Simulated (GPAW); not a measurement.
An input for GPAW 26.7.0 (BaTiO3 (P4mm)):

```python
import json
import numpy as np
from gpaw.mpi import world
from ase import Atoms
from gpaw import GPAW, PW, FermiDirac

atoms = Atoms(['Ba', 'Ti', 'O', 'O', 'O'],
    cell=[[4.0397980000, 0.0000000000, 0.0000000000],
      [0.0000000000, 4.0397980000, 0.0000000000],
      [0.0000000000, 0.0000000000, 4.0180000000]],
    scaled_positions=[[0.0000000000, 0.0000000000, 0.0000000000],
      [0.5000000000, 0.5000000000, 0.4900000000],
      [0.5000000000, 0.5000000000, 0.0190000000],
      [0.5000000000, 0.0000000000, 0.5170000000],
      [0.0000000000, 0.5000000000, 0.5170000000]],
    pbc=(True, True, True))
calc = GPAW(mode=PW(600),
    xc='PBE',
    kpts={'size': (6, 6, 6), 'gamma': True},
    occupations=FermiDirac(0.001),
    nbands=-8,
    convergence={'density': 1e-6, 'bands': -3},
    maxiter=100,
    txt='gs.txt')
atoms.calc = calc
res = {'energy': atoms.get_potential_energy()}
kpts = calc.get_ibz_k_points()
res['kpts'] = kpts
res['eigenvalues'] = [calc.get_eigenvalues(kpt=k) for k in range(len(kpts))]
res['n_electrons'] = calc.get_number_of_electrons()
calc.write('gs.gpw')

if world.rank == 0:
    with open('result.json', 'w') as f:
        json.dump(res, f, default=lambda x: x.tolist())
```

The database entry behind the starting cell differs from later determinations by our own check (c/a about 0.6 % short), so it need not match the best structure at ambient conditions.

```sh
mpirun -n 4 gpaw python run.py
```

**Question.** Estimate wall time and host memory on 4 MPI ranks of Arm Neoverse V1, shared host.

It took 18 s; on shared hardware allow 8.9 s to 35 s. Peak host memory was 0.76 GiB.

[Paths, hosts, dates, memory and timing lines, banners, echoed tables and standing remarks are left out of the program output.]

[Logs are printed without paths, hosts, clocks, repeated set-up lines and the standing remarks that a program may print on its own settings, such as how far it seeks lower states.]

[Runs of the session that timed out or met a known fault of the program may be left out.]

[Hosts, paths, dates, database ids (printed as entryN), source tags and the programs' standing remarks are cut or masked in the printed files.]
